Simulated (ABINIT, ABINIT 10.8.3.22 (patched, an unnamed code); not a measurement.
**How the form of the self-energy moves the gap of SrCl2 (Fm-3m)**

How much does the gap of SrCl2 (Fm-3m) depend on the approximation to the self-energy?

Calculated with ABINIT 10.8.3.22 (patched build); PBE and many-body steps on it, plane waves.

### Step 1. The structure

It takes space group Fm-3m (No. 225, cubic). Conventional cell: a = 6.977 Å, b = 6.977 Å, c = 6.977 Å, α = 90.00°, β = 90.00°, γ = 90.00°. Nearest to Sr lie 8 Cl at 3.02 Å. Cl has 4 Sr at 3.02 Å nearest. Farther neighbours and most contacts between anions are not listed.

The cell and positions come from the Crystallography Open Database and are kept as given unless a step says otherwise.

### Step 2. Empty states on the mesh, 2×2×2 mesh, 163 bands

This step: ABINIT 10.8.3.22 (patched build); DFT, PBE, plane waves, norm-conserving pseudopotentials.

The sums over transitions need many empty states on a uniform mesh; this step solves for them.

run.abi

```
acell 3*1.0 Angstrom
rprim 
  -0.000000000000 3.488350000000 3.488350000000
  3.488350000000 0.000000000000 3.488350000000
  3.488350000000 3.488350000000 -0.000000000000
ntypat 2
znucl 38 17
natom 3
typat 1 2 2
xred 
  0.000000000000 0.000000000000 0.000000000000
  0.250000000000 0.250000000000 0.250000000000
  0.750000000000 0.750000000000 0.750000000000
pp_dirpath "pseudos"
pseudos "Sr.upf, Cl.upf"
ecut 28
ngkpt 2 2 2
nshiftk 1
shiftk 0 0 0
kptopt 1
chksymbreak 0
iscf -2
irdden 1
istwfk *1
nband 163
nbdbuf 14
tolwfr 1e-09
nstep 60
prtvol 0
indata_prefix "in"
outdata_prefix "out"
tmpdata_prefix "tmp"
```

On the command line:

```sh
$ abinit run.abi > log
```

Numbers of over 12 decimals in the logs are rounded to 6 here.

What it wrote:

```text
.Version 10.8.3.22 of ABINIT. v10.8.2 released Aug 2026.

 Symmetries : space group Fm -3 m (#225); Bravais cF (face-center cubic)
[... echo of the input left out ...]
== DATASET  1 ==================================================================
-   mpi_nproc: 1, omp_nthreads: -1 (-1 if OMP is not activated)

--- !DatasetInfo
iteration_state: {dtset: 1, }
dimensions: {natom: 3, nkpt: 3, mband: 163, nsppol: 1, nspinor: 1, nspden: 1, mpw: 4088, }
cutoff_energies: {ecut:  28.0, pawecutdg:  -1.0, }
[...]
2.64195    2.68519    2.68519    2.68519    2.77694    2.80786    2.81252    2.81252
   2.84292    2.84292    2.84292    2.91767    2.91780    2.91829    2.93530    2.93631
   2.93764    2.93837    2.94532
 prteigrs : prtvol=0 or 1, do not print more k-points.

== END DATASET(S) ==============================================================
================================================================================

 -outvars: echo values of variables after computation  --------
            nband         163
             nkpt           3
          spgroup         225
 [... the other variables as echoed above ...]

 Calculation completed.
```

Elapsed: 62 s, on 1 MPI rank of Intel Xeon Platinum 8559C (Emerald Rapids), shared host; peak memory 0.11 GiB.

This step gave:

| Property | Result |
| --- | --- |
| gap | 5.343 eV |
| k of the valence top | 0.5, 0.5, 0 |
| k of the conduction bottom | 0, 0, 0 |
| least direct gap | 5.512 eV |
| k points computed | 3 |
| lowest point of the top converged band, above the valence top | 73.8969 eV |

On this mesh the gap is 5.343 eV.

The density comes from a self-consistent run that is not shown.

### Step 3. Screening, 2×2×2 mesh, 68 bands, screening to 114.3 eV

The RPA dielectric matrix is built and inverted for each q.

This step: RPA screening on PBE, plane waves, norm-conserving pseudopotentials.

run.abi, as its differences from that of step 2:

```diff
@@ -21,10 +21,11 @@
 chksymbreak 0
-iscf -2
-irdden 1
 istwfk *1
-nband 163
-nbdbuf 14
-tolwfr 1e-09
-nstep 60
-prtvol 0
+occopt 1
+irdwfk 1
+optdriver 3
+nband 68
+ecuteps 4.2
+inclvkb 2
+awtr 1
+symchi 1
 indata_prefix "in"
```

On the command line:

```sh
$ abinit run.abi > log
```

What it wrote:

```text
.Version 10.8.3.22 of ABINIT. v10.8.2 released Aug 2026.

 Symmetries : space group Fm -3 m (#225); Bravais cF (face-center cubic)
[... echo of the input left out ...]
== DATASET  1 ==================================================================
-   mpi_nproc: 1, omp_nthreads: -1 (-1 if OMP is not activated)

--- !DatasetInfo
iteration_state: {dtset: 1, }
dimensions: {natom: 3, nkpt: 3, mband: 68, nsppol: 1, nspinor: 1, nspden: 1, mpw: 4088, }
cutoff_energies: {ecut:  28.0, pawecutdg:  -1.0, }
electrons: {nelect:   2.40000000E+01, charge:   0.00000000E+00, occopt:   1.00000000E+00, tsmear:   1.00000000E-02, }

 SCREENING: Calculation of the susceptibility and dielectric matrices

 Based on a program developped by R.W. Godby, V. Olevano, G. Onida, and L. Reining.
 Incorporated in ABINIT by V. Olevano, G.-M. Rignanese, and M. Torrent.
.Using double precision arithmetic ; gwpc =  8

[... cell and pseudopotentials left out ...]
--------------------------------------------------------------------------------

 ==== K-mesh for the wavefunctions ====
 Number of points in the irreducible wedge :     3
[... list of points left out ...]
 Together with 48 symmetry operations and time-reversal symmetry
 yields     8 points in the full Brillouin Zone.

 ==== Q-mesh for the screening function ====
 Number of points in the irreducible wedge :     3
[... list of points left out ...]
 Together with 48 symmetry operations and time-reversal symmetry
 yields     8 points in the full Brillouin Zone.

 setmesh: FFT mesh size selected  =    32x   32x   32
          total number of points  =        32768

 vcoul_init : cutoff-mode = AUXILIARY_FUNCTION
 q-points for optical limit:   1
     1)      0.000010    0.000020    0.000030

- screening: taking advantage of time-reversal symmetry
- Maximum band index for partially occupied states nbvw = 12
- Remaining bands to be divided among processors   nbcw = 56
- Number of bands treated by each node ~56

 Number of electrons calculated from density =   24.0000; Expected =   24.0000
 average of density, n =  0.041891
 r_s =    1.7862
 omega_plasma =   19.7432 [eV]

 calculating chi0 at frequencies [eV] :
  1    0.000000E+00    0.000000E+00
  2    0.000000E+00    1.974321E+01

--------------------------------------------------------------------------------
  q-point number  1        q = ( 0.000000, 0.000000, 0.000000) [r.l.u.]
--------------------------------------------------------------------------------
[... chi0 elements left out ...]
 For q-point:  0.000010 0.000020 0.000030
  dielectric constant =   2.8636
  dielectric constant without local fields =   3.3705

  Average fulfillment of the sum rule on Im[epsilon] for q-point    1 :     60.57  [%]
[... wings left out ...]
  q-point number  2        q = ( 0.500000, 0.000000, 0.000000) [r.l.u.]
--------------------------------------------------------------------------------
[... chi0 elements left out ...]
  Average fulfillment of the sum rule on Im[epsilon] for q-point    2 :     69.26  [%]

 [... 1 further q-points ...]
```

Elapsed: 7.7 s, on 1 MPI rank; peak memory 0.2 GiB.

This step gave:

| Property | Result |
| --- | --- |
| ε∞ with local fields, on this mesh, along the program's q direction | 2.864 |
| the same without local fields | 3.370 |
| plasma frequency | 19.74 eV |
| plane waves in the screening matrix | 259 |

Local fields lower ε∞ by 15 %. On a Γ-centred mesh this coarse the value itself is usually too large, while a short band sum pulls it down.

### Step 4. G0W0, Godby-Needs plasmon pole

The self-energy is evaluated for the states that the input lists, and the levels follow from it, in one-shot runs by the linearised quasiparticle equation.

This step: G0W0 on PBE, plane waves, norm-conserving pseudopotentials.

run.abi, as its differences from that of step 3:

```diff
@@ -24,8 +24,17 @@
 irdwfk 1
-optdriver 3
+optdriver 4
 nband 68
+gwcalctyp 0
+ecutsigx 28
+symsigma 1
+nkptgw 2
+kptgw 
+  0.5000000000 0.5000000000 0.0000000000
+  0.0000000000 0.0000000000 0.0000000000
+bdgw 
+  10 14
+  10 15
 ecuteps 4.2
-inclvkb 2
-awtr 1
-symchi 1
+irdscr 1
+ppmodel 1
 indata_prefix "in"
```

On the command line:

```sh
$ abinit run.abi > log
```

What it wrote:

```text
.Version 10.8.3.22 of ABINIT. v10.8.2 released Aug 2026.

 Symmetries : space group Fm -3 m (#225); Bravais cF (face-center cubic)
[... echo of the input left out ...]
== DATASET  1 ==================================================================
-   mpi_nproc: 1, omp_nthreads: -1 (-1 if OMP is not activated)

--- !DatasetInfo
iteration_state: {dtset: 1, }
dimensions: {natom: 3, nkpt: 3, mband: 68, nsppol: 1, nspinor: 1, nspden: 1, mpw: 4088, }
cutoff_energies: {ecut:  28.0, pawecutdg:  -1.0, }
electrons: {nelect:   2.40000000E+01, charge:   0.00000000E+00, occopt:   1.00000000E+00, tsmear:   1.00000000E-02, }

 SIGMA: Calculation of the GW corrections

 Based on a program developped by R.W. Godby, V. Olevano, G. Onida, and L. Reining.
 Incorporated in ABINIT by V. Olevano, G.-M. Rignanese, and M. Torrent.
.Using double precision arithmetic ; gwpc =  8

[... cell and pseudopotentials left out ...]
--------------------------------------------------------------------------------

 ==== K-mesh for the wavefunctions ====
 Number of points in the irreducible wedge :     3
[... list of points left out ...]
 Together with 48 symmetry operations and time-reversal symmetry
 yields     8 points in the full Brillouin Zone.

 ==== Q-mesh for screening function ====
 Number of points in the irreducible wedge :     3
[... list of points left out ...]
 Together with 48 symmetry operations and time-reversal symmetry
 yields     8 points in the full Brillouin Zone.

 vcoul_init : cutoff-mode = AUXILIARY_FUNCTION
 q-points for optical limit:   1
     1)      0.000010    0.000020    0.000030
 setmesh: FFT mesh size selected  =    45x   45x   45
          total number of points  =        91125

 Number of electrons calculated from density =   24.0000; Expected =   24.0000
 average of density, n =  0.041891
 r_s =    1.7862
 omega_plasma =   19.7432 [eV]

 === KS Band Gaps ===
  >>>> For spin  1
   Minimum direct gap =   5.5119 [eV], located at k-point      :   0.5000  0.5000  0.0000
   Fundamental gap    =   5.3429 [eV], Top of valence bands at :   0.5000  0.5000  0.0000
                                       Bottom of conduction at :   0.0000  0.0000  0.0000
 SIGMA fundamental parameters:
 PLASMON POLE MODEL  1
 number of plane-waves for SigmaX                 4015
 number of plane-waves for SigmaC and W            259
 number of plane-waves for wavefunctions          4015
 number of bands                                    68
 number of independent spin polarizations            1
 number of spinorial components                      1
 number of k-points in IBZ                           3
 number of q-points in IBZ                           3
 number of symmetry operations                      48
 number of k-points in BZ                            8
 number of q-points in BZ                            8
 number of frequencies for dSigma/dE                 9
 frequency step for dSigma/dE [eV]                0.25
 number of omega for Sigma on real axis              0
 max omega for Sigma on real axis  [eV]           0.00
 zcut for avoiding poles [eV]                     0.10

 EPSILON^-1 parameters (SCR file):
 dimension of the eps^-1 matrix on file            259
 dimension of the eps^-1 matrix used               259
 number of plane-waves for wavefunctions          4015
 number of bands                                    68
 number of q-points in IBZ                           3
 number of frequencies                               2
 number of real frequencies                          1
 number of imag frequencies                          1

 matrix elements of self-energy operator (all in [eV])

 Perturbative Calculation

--- !SelfEnergy_ee
iteration_state: {dtset: 1, }
kpoint     : [   0.500,    0.500,    0.000, ]
spin       : 1
KS_gap     :    5.512
QP_gap     :    7.830
Delta_QP_KS:    2.318
data: !SigmaeeData |
     Band     E0 <VxcDFT>   SigX SigC(E0)      Z dSigC/dE  Sig(E)    E-E0       E
       10   1.271 -14.390 -18.136   2.509   0.812  -0.232 -15.394  -1.004   0.267
       11   1.271 -14.390 -18.136   2.509   0.812  -0.232 -15.394  -1.004   0.267
       12   1.668 -14.805 -18.519   2.521   0.811  -0.232 -15.773  -0.968   0.699
       13   7.179  -8.452  -4.054  -2.836   0.864  -0.158  -7.103   1.350   8.529
       14   8.722 -11.003  -5.545  -3.057   0.855  -0.170  -8.951   2.052  10.774

--- !SelfEnergy_ee
iteration_state: {dtset: 1, }
kpoint     : [   0.000,    0.000,    0.000, ]
spin       : 1
KS_gap     :    5.677
QP_gap     :    7.662
Delta_QP_KS:    1.985
data: !SigmaeeData |
     Band     E0 <VxcDFT>   SigX SigC(E0)      Z dSigC/dE  Sig(E)    E-E0       E
       10   1.333 -14.472 -18.305   2.556   0.812  -0.232 -15.508  -1.036   0.297
       11   1.333 -14.472 -18.305   2.556   0.812  -0.232 -15.508  -1.036   0.297
       12   1.333 -14.472 -18.305   2.556   0.812  -0.232 -15.508  -1.036   0.297
       13   7.010  -7.720  -3.616  -3.005   0.864  -0.158  -6.771   0.949   7.960
       14   7.776  -9.730  -4.691  -2.946   0.860  -0.163  -7.930   1.800   9.575
       15   7.776  -9.730  -4.691  -2.946   0.860  -0.163  -7.930   1.800   9.575

== END DATASET(S) ==============================================================
================================================================================

 -outvars: echo values of variables after computation  --------
           etotal      0.0000000000E+00
            nband          68
             nkpt           3
          spgroup         225
 [... the other variables as echoed above ...]

 Calculation completed.
```

It took 9.6 s on 1 MPI rank; peak memory 0.22 GiB.

Numbers from this step:

```
G0W0 gap on the points computed              : 7.261 eV
starting gap on the mesh                     : 5.343 eV
k of the valence top                         : 0.5, 0.5, 0
k of the conduction bottom                   : 0, 0, 0
Z at the valence top                         : 0.811
Z at the conduction bottom                   : 0.864
least direct G0W0 gap on the computed points : 7.663 eV
```

The gap on the mesh goes from 5.34 eV to 7.26 eV, a correction of +1.92 eV.

### Step 5. G0W0, Hybertsen-Louie plasmon pole

run.abi, as its differences from that of step 4:

```diff
@@ -38,3 +38,3 @@
 irdscr 1
-ppmodel 1
+ppmodel 2
 indata_prefix "in"
```

On the command line:

```sh
$ abinit run.abi > log
```

What it wrote:

```text
.Version 10.8.3.22 of ABINIT. v10.8.2 released Aug 2026.

 Symmetries : space group Fm -3 m (#225); Bravais cF (face-center cubic)
[... echo of the input left out ...]
== DATASET  1 ==================================================================
-   mpi_nproc: 1, omp_nthreads: -1 (-1 if OMP is not activated)

--- !DatasetInfo
iteration_state: {dtset: 1, }
dimensions: {natom: 3, nkpt: 3, mband: 68, nsppol: 1, nspinor: 1, nspden: 1, mpw: 4088, }
cutoff_energies: {ecut:  28.0, pawecutdg:  -1.0, }
electrons: {nelect:   2.40000000E+01, charge:   0.00000000E+00, occopt:   1.00000000E+00, tsmear:   1.00000000E-02, }

 SIGMA: Calculation of the GW corrections

 Based on a program developped by R.W. Godby, V. Olevano, G. Onida, and L. Reining.
 Incorporated in ABINIT by V. Olevano, G.-M. Rignanese, and M. Torrent.
.Using double precision arithmetic ; gwpc =  8

[... cell and pseudopotentials left out ...]
--------------------------------------------------------------------------------

 ==== K-mesh for the wavefunctions ====
 Number of points in the irreducible wedge :     3
[... list of points left out ...]
 Together with 48 symmetry operations and time-reversal symmetry
 yields     8 points in the full Brillouin Zone.

 ==== Q-mesh for screening function ====
 Number of points in the irreducible wedge :     3
[... list of points left out ...]
 Together with 48 symmetry operations and time-reversal symmetry
 yields     8 points in the full Brillouin Zone.

 vcoul_init : cutoff-mode = AUXILIARY_FUNCTION
 q-points for optical limit:   1
     1)      0.000010    0.000020    0.000030
 setmesh: FFT mesh size selected  =    45x   45x   45
          total number of points  =        91125

 Number of electrons calculated from density =   24.0000; Expected =   24.0000
[...]
number of omega for Sigma on real axis              0
 max omega for Sigma on real axis  [eV]           0.00
 zcut for avoiding poles [eV]                     0.10

 EPSILON^-1 parameters (SCR file):
 dimension of the eps^-1 matrix on file            259
 dimension of the eps^-1 matrix used               259
 number of plane-waves for wavefunctions          4015
 number of bands                                    68
 number of q-points in IBZ                           3
 number of frequencies                               2
 number of real frequencies                          1
 number of imag frequencies                          1

 matrix elements of self-energy operator (all in [eV])

 Perturbative Calculation

--- !SelfEnergy_ee
iteration_state: {dtset: 1, }
kpoint     : [   0.500,    0.500,    0.000, ]
spin       : 1
KS_gap     :    5.512
QP_gap     :    7.955
Delta_QP_KS:    2.443
data: !SigmaeeData |
     Band     E0 <VxcDFT>   SigX SigC(E0)      Z dSigC/dE  Sig(E)    E-E0       E
       10   1.271 -14.390 -18.136   2.331   0.848  -0.180 -15.589  -1.199   0.072
       11   1.271 -14.390 -18.136   2.331   0.848  -0.180 -15.589  -1.199   0.072
       12   1.668 -14.805 -18.519   2.348   0.847  -0.181 -15.962  -1.157   0.510
[...]
--- !SelfEnergy_ee
iteration_state: {dtset: 1, }
kpoint     : [   0.000,    0.000,    0.000, ]
spin       : 1
KS_gap     :    5.677
QP_gap     :    7.773
Delta_QP_KS:    2.096
data: !SigmaeeData |
     Band     E0 <VxcDFT>   SigX SigC(E0)      Z dSigC/dE  Sig(E)    E-E0       E
[...]
14   7.776  -9.730  -4.691  -3.048   0.886  -0.128  -7.965   1.765   9.541
       15   7.776  -9.730  -4.691  -3.048   0.886  -0.128  -7.965   1.765   9.541

== END DATASET(S) ==============================================================
================================================================================

 -outvars: echo values of variables after computation  --------
           etotal      0.0000000000E+00
            nband          68
             nkpt           3
          spgroup         225
 [... the other variables as echoed above ...]

 Calculation completed.
```

The job ended after 9.8 s (1 MPI rank; peak memory 0.22 GiB).

This step gave:

| Item | Value |
| --- | --- |
| G0W0 gap on the points computed | 7.363 eV |
| starting gap on the mesh | 5.343 eV |
| k of the valence top | 0.5, 0.5, 0 |
| k of the conduction bottom | 0, 0, 0 |
| Z at the valence top | 0.847 |
| Z at the conduction bottom | 0.888 |
| least direct G0W0 gap on the computed points | 7.773 eV |

Against G0W0 in ABINIT (2×2×2 mesh, 68 bands, screening to 114.3 eV, Godby-Needs plasmon pole), the gap moves by +0.102 eV.

### Step 6. G0W0, Engel-Farid plasmon pole

run.abi, as its differences from that of step 5:

```diff
@@ -38,3 +38,3 @@
 irdscr 1
-ppmodel 2
+ppmodel 4
 indata_prefix "in"
```

On the command line:

```sh
$ abinit run.abi > log
```

What it wrote:

```text
.Version 10.8.3.22 of ABINIT. v10.8.2 released Aug 2026.

 Symmetries : space group Fm -3 m (#225); Bravais cF (face-center cubic)
[... echo of the input left out ...]
== DATASET  1 ==================================================================
-   mpi_nproc: 1, omp_nthreads: -1 (-1 if OMP is not activated)

--- !DatasetInfo
iteration_state: {dtset: 1, }
dimensions: {natom: 3, nkpt: 3, mband: 68, nsppol: 1, nspinor: 1, nspden: 1, mpw: 4088, }
cutoff_energies: {ecut:  28.0, pawecutdg:  -1.0, }
[...]
Band     E0 <VxcDFT>   SigX SigC(E0)      Z dSigC/dE  Sig(E)    E-E0       E
[...]
14   7.776  -9.730  -4.691  -3.000   0.868  -0.152  -7.960   1.770   9.545
       15   7.776  -9.730  -4.691  -3.000   0.868  -0.152  -7.960   1.770   9.545

== END DATASET(S) ==============================================================
================================================================================

 -outvars: echo values of variables after computation  --------
           etotal      0.0000000000E+00
            nband          68
             nkpt           3
          spgroup         225
 [... the other variables as echoed above ...]

 Calculation completed.
```

It took 5.5 s on 1 MPI rank; peak memory 0.21 GiB.

Numbers from this step:

* G0W0 gap on the points computed: 7.318 eV
* starting gap on the mesh: 5.343 eV
* k of the valence top: 0.5, 0.5, 0
* k of the conduction bottom: 0, 0, 0
* least direct G0W0 gap on the computed points: 7.724 eV

Against G0W0 in ABINIT (2×2×2 mesh, 68 bands, screening to 114.3 eV, Godby-Needs plasmon pole), the gap moves by +0.057 eV.

[end of part 1 of 2]

[Paths, hosts, dates, memory and timing lines, banners, echoed tables and standing remarks are left out of the program output.]

[Logs are printed without paths, hosts, clocks, repeated set-up lines and the standing remarks that a program may print on its own settings, such as how far it seeks lower states.]

[Runs of the session that timed out or met a known fault of the program may be left out.]

[Hosts, paths, dates, database ids (printed as entryN), source tags and the programs' standing remarks are cut or masked in the printed files.]

[G0W0 gaps are taken among the corrected bands and points alone; a level outside them can change the order at an edge.]

[Where the unnamed code stands beside ABINIT at settings called matched, ABINIT's density can come from a denser mesh and the files from another edition; pairs whose starting gaps differed by over 0.03 eV were left out, so agreement reads better than it is.]
